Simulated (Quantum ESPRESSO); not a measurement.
# ZrS2 (P-3m1): the Zr L₃ absorption edge, part 2 of 4

Aim: the near-edge shape at the Zr L₃ edge of ZrS2 (P-3m1), and what the core hole does to it.

Quantum ESPRESSO 7.5; X-ray absorption near-edge structure, plane-wave PAW PBE, one-electron final states by a Lanczos continued fraction.

So far. Step 2 (Ground state of the crystal): The mesh shows a gap of 0.84 eV, so the hole is first treated in a charged cell, without the excited electron. Step 3 (Spectrum without a core hole, Zr atom 1): Main maxima below 30 eV (height): 2.4 eV (2.57), 4.0 eV (2.18) and 11.1 eV (0.87). At an L edge the dipole rule selects empty d (and weakly s) states on the absorber, and the strong line at the onset measures the empty part of its d band.

## 5. The atom with a core hole

Level of this step: all-electron atom with a core hole and its PAW potential, PBE, scalar-relativistic (Quantum ESPRESSO).

The final state has one core electron fewer, so a PAW data set is made for an atom with that hole.

Contents of Zr.pbe-spn-kjpaw-2pch.ld1.in:

```
&input
   title='Zr', zed=40., rel=1, iswitch=3, dft='PBE',
   config='1s2 2s2 2p5 3s2 3p6 3d10 4s2 4p6 5s2 5p0 4d3'
/
&inputp
   file_pseudopw='Zr.pbe-spn-kjpaw-2pch.UPF', author='',
   lpaw=.true.,
   pseudotype=3,
   lloc=-1,
   rcloc=1.5,
   which_augfun='PSQ',
   rmatch_augfun_nc=.true.,
   nlcc=.true.,
   new_core_ps=.true.,
   rcore=1.2,
   tm=.true.,
   zval=13,
   lgipaw_reconstruction=.true., use_paw_as_gipaw=.true.
/
6
4S  1  0  2.00  0.00  1.08  1.30  0.0
5S  2  0  2.00  0.00  1.08  1.30  0.0
4P  2  1  6.00  0.00  1.08  1.50  0.0
5P  3  1  0.00  0.00  1.08  1.50  0.0
4D  3  2  3.00  0.00  1.08  1.60  0.0
4D  3  2  0.00  0.50  1.08  1.60  0.0
```

Run with:

```sh
$ ld1.x < Zr.pbe-spn-kjpaw-2pch.ld1.in > Zr.pbe-spn-kjpaw-2pch.ld1.out
```

What it wrote:

```text
     [... banner and references ...]
PAW data will be used for GIPAW calculation
     --------------------------- All-electron run ----------------------------

     Zr
     scalar relativistic calculation

     atomic number is 40.00
     dft =PBE   lsd =0 sic =0 latt =0  beta=0.20 tr2=1.0E-14
     Exchange-correlation= PBE
                           (   1   4   3   4   0   0   0)
     mesh =1225 r(mesh) = 100.59681 a.u. xmin = -7.00 dx = 0.01250
     1 Ry =  13.60569312 eV, c = 137.03599908

     n l     nl                  e(Ry)          e(Ha)          e(eV)
     1 0     1S 1( 2.00)     -1320.6831      -660.3415    -17968.8088
     2 0     2S 1( 2.00)      -187.5378       -93.7689     -2551.5815
     2 1     2P 1( 5.00)      -168.6623       -84.3312     -2294.7676
[...]
3 2     3D 1(10.00)       -14.8085        -7.4042      -201.4795
[...]
final scf error:  5.2E-15 reached in  30 iterations

     Etot =   -7032.232314 Ry,   -3516.116157 Ha,  -95678.394840 eV

     Ekin =    7232.690124 Ry,    3616.345062 Ha,   98405.762287 eV
     Encl =  -16894.106300 Ry,   -8447.053150 Ha, -229856.025904 eV
     Eh   =    2849.552239 Ry,    1424.776119 Ha,   38770.133297 eV
     Exc  =    -220.368378 Ry,    -110.184189 Ha,   -2998.264520 eV

     normalization and overlap integrals

     s(1S/1S) =  1.000000  <r> =   0.0370  <r2> =    0.0019  r(max) =   0.0241
     s(1S/2S) = -0.008186
     s(1S/3S) = -0.003302
     s(1S/4S) = -0.001326
[...]
s(2S/2S) =  1.000000  <r> =   0.1614  <r2> =    0.0307  r(max) =   0.1368
[...]
s(2P/2P) =  1.000000  <r> =   0.1402  <r2> =    0.0240  r(max) =   0.1093
     s(2P/3P) = -0.001637
     s(2P/4P) = -0.000577
     s(2P/5P) = -0.000130
[...]
Encl =  -16894.106300 Ry,   -8447.053150 Ha, -229856.025904 eV
     Eh   =    2849.552239 Ry,    1424.776119 Ha,   38770.133297 eV
     Exc  =    -220.368378 Ry,    -110.184189 Ha,   -2998.264520 eV

     normalization and overlap integrals

[...]
s(3S/5S) = -0.000146
[...]
s(3P/5P) = -0.000090
     s(3D/3D) =  1.000000  <r> =   0.4326  <r2> =    0.2254  r(max) =   0.3366
     s(3D/4D) = -0.000214
     s(4S/4S) =  1.000000  <r> =   1.1703  <r2> =    1.5526  r(max) =   1.0498
     s(4S/5S) = -0.000081
     s(4P/4P) =  1.000000  <r> =   1.3044  <r2> =    1.9519  r(max) =   1.1316
     s(4P/5P) = -0.000048
     s(5S/5S) =  1.000000  <r> =   3.6089  <r2> =   14.9116  r(max) =   3.0378
     s(5P/5P) =  1.000000  <r> =   5.0282  <r2> =   29.5744  r(max) =   3.9993
     s(4D/4D) =  1.000000  <r> =   2.0152  <r2> =    5.0432  r(max) =   1.4530

     ------------------------ End of All-electron run ------------------------

     ---------------------- Testing the pseudopotential ----------------------

     Zr
     scalar relativistic calculation

     atomic number is 40.00   valence charge is 13.00
     dft = SLA  PW   PBX  PBC   lsd =0 sic =0 latt =0  beta=0.20 tr2=1.0E-14
     mesh =1225 r(mesh) = 100.59681 xmin = -7.00 dx = 0.01250

     n l     nl             e AE (Ry)        e PS (Ry)    De AE-PS (Ry)
[...]
3 1     5P   1( 0.00)       -0.10715       -0.10715       -0.00000
     3 2     4D   1( 3.00)       -0.36139       -0.36137       -0.00002

     eps = 2.6E-15  iter =  6

     Etot =   -7032.232314 Ry,   -3516.116157 Ha,  -95678.394840 eV
     Etotps =  -316.196251 Ry,    -158.098126 Ha,   -4302.069160 eV

     Ekin =     160.554738 Ry,      80.277369 Ha,    2184.458492 eV
     Encl =    -346.871231 Ry,    -173.435615 Ha,   -4719.423518 eV
     Ehrt =      90.488819 Ry,      45.244409 Ha,    1231.163100 eV
     Ecxc =    -220.368577 Ry,    -110.184289 Ha,   -2998.267234 eV
     (Ecc =      -3.620355 Ry,      -1.810177 Ha,     -49.257436 eV)

     ---------------------- End of pseudopotential test ----------------------
```

Wall time 0.76 s (1 MPI rank of Arm Neoverse V2, shared host); peak memory 0.13 GiB.

## 6. Supercell with FCH, Zr atom 1

The holes are 6.3 Å apart. The excited electron is left out and a uniform background balances the charge.

Contents of scf.in:

```
&control
   calculation='scf', prefix='x', pseudo_dir='../pp', outdir='tmp', tprnfor=.true.
/
&system
   ibrav=0, nat=9, ntyp=3, nbnd=40
   ecutwfc=47, ecutrho=350
   occupations='fixed'
   tot_charge=1
/
&electrons
   conv_thr=9.0e-08, electron_maxstep=120
   mixing_beta=0.5
/
ATOMIC_SPECIES
Zr0 1.0 Zr.pbe-spn-kjpaw-2pch.UPF
Zr 1.0 Zr.pbe-spn-kjpaw.UPF
S 1.0 S.pbe-nl-kjpaw.UPF
CELL_PARAMETERS angstrom
  0.00000000 -6.28734277 0.00000000
  5.44499856 -3.14367138 0.00000000
  -1.81499952 3.14367138 5.85000000
ATOMIC_POSITIONS crystal
Zr0  0.00000000 0.00000000 0.00000000
Zr   0.33333333 0.33333333 0.00000000
Zr   0.66666667 0.66666667 0.00000000
S    0.91693333 0.58360000 0.75080000
S    0.25026667 0.91693333 0.75080000
S    0.58360000 0.25026667 0.75080000
S    0.74973333 0.08306667 0.24920000
S    0.08306667 0.41640000 0.24920000
S    0.41640000 0.74973333 0.24920000
K_POINTS automatic
4 4 4 0 0 0
```

Run with:

```sh
$ OMP_NUM_THREADS=1 mpirun --oversubscribe --bind-to none -np 4 pw.x -nk 4 -in scf.in > scf.out
```

What it wrote:

```text
     [... banner and references ...]
[banner, memory and clock lines left out]
using ibrav=0 with symmetry is DISCOURAGED, use correct ibrav instead

     G-vector sticks info

     bravais-lattice index     =            0
     lattice parameter (alat)  =      11.8814  a.u.
     unit-cell volume          =    1351.5041 (a.u.)^3
     number of atoms/cell      =            9
     number of atomic types    =            3
     number of electrons       =        72.00
     number of Kohn-Sham states=           40
     kinetic-energy cutoff     =      47.0000  Ry
     charge density cutoff     =     350.0000  Ry
     scf convergence threshold =      9.0E-08
     mixing beta               =       0.5000
     number of iterations used =            8  plain     mixing
     Exchange-correlation= SLA  PW   PBX  PBC
                           (   1   4   3   4   0   0   0)

     celldm(1)=  11.881356  celldm(2)=   0.000000  celldm(3)=   0.000000
     celldm(4)=   0.000000  celldm(5)=   0.000000  celldm(6)=   0.000000

     crystal axes: (cart. coord. in units of alat)
               a(1) = (   0.000000  -1.000000   0.000000 )
               a(2) = (   0.866025  -0.500000   0.000000 )
               a(3) = (  -0.288675   0.500000   0.930441 )

     reciprocal axes: (cart. coord. in units 2 pi/alat)
               b(1) = ( -0.577350 -1.000000  0.358253 )
               b(2) = (  1.154701  0.000000  0.358253 )
               b(3) = (  0.000000  0.000000  1.074759 )

     PseudoPot. #1 for Zr:     Pseudo is Projector augmented-wave + core cor, Zval = 13.0

     PseudoPot. #2 for Zr:     Pseudo is Projector augmented-wave + core cor, Zval = 12.0

     ../pp/S.pbe-nl-kjpaw.UPF
[...]
ethr =  7.73E-10,  avg # of iterations =  2.0

     total energy              =   -1330.52252204 Ry
     estimated scf accuracy    <       0.00000052 Ry

     iteration # 12     ecut=    47.00 Ry     beta= 0.50
     Davidson diagonalization with overlap
     ethr =  7.20E-10,  avg # of iterations =  2.4

     End of self-consistent calculation

          k = 0.0000 0.0000 0.0000 (  7363 PWs)   bands (ev):

   -46.9898 -41.6121 -41.5956 -24.0062 -24.0062 -23.9941 -19.7270 -19.7270
   -19.6621 -19.6130 -19.5934 -19.5934  -5.5030  -4.2007  -4.2007  -4.1617
    -4.1617  -4.0096   2.7637   3.6854   3.6854   3.7393   3.7393   3.9953
     4.1328   4.3049   4.3049   5.2202   5.2202   5.3546   5.3988   5.3988
     5.4573   7.2379   7.2379   7.3565   8.0372   8.0372   8.1179   9.6257

     [... bands of 13 further k-points ...]

     highest occupied, lowest unoccupied level (ev):     7.3565    7.6367

!    total energy              =   -1330.52252205 Ry
     total all-electron energy =    -26219.943257 Ry
     estimated scf accuracy    <       0.00000003 Ry

     The total energy is the sum of the following terms:
     one-electron contribution =    -148.18174937 Ry
     hartree contribution      =     103.79979183 Ry
     xc contribution           =     -84.18971784 Ry
     ewald contribution        =    -303.16794363 Ry
     one-center paw contrib.   =    -898.78290305 Ry

     convergence has been achieved in  12 iterations

     Forces acting on atoms (cartesian axes, Ry/au):

     atom    1 type  1   force =     0.00000000    0.00000000    0.00000000
     atom    2 type  2   force =     0.00000000    0.00000000   -0.00022284
     atom    3 type  2   force =     0.00000000    0.00000000    0.00022284
[...]
atom    8 type  3   force =    -0.02653007    0.01546368   -0.00386490
     atom    9 type  3   force =     0.02665698    0.01524387   -0.00386490

     Total force =     0.075813     Total SCF correction =     0.000336

     XML data file, charge density, pseudopotentials, collected wavefunctions
```

The job ended after 44 s (4 MPI ranks; peak memory 0.28 GiB).

Energy with the hole: -356740.502 eV, cores included.

(Continued in part 3 of 4.)

[Banner, clock and machine lines of the logs are left out without a mark of their own.]

[Logs are printed without paths, hosts, clocks, repeated set-up lines and the standing remarks that a program may print on its own settings, such as how far it seeks lower states.]

[Hosts, paths, dates, database ids (printed as entryN), source tags and the programs' standing remarks are cut or masked in the printed files.]

[Lists of maxima count a maximum above −3 eV only where it reaches 4 % of the highest in the window and stands out from its surroundings by 2 % of it (1.5 % where it reaches 55 %); shoulders and weaker maxima are passed over, and of the rest the first, up to two pre-edge ones and the few strongest are named.]
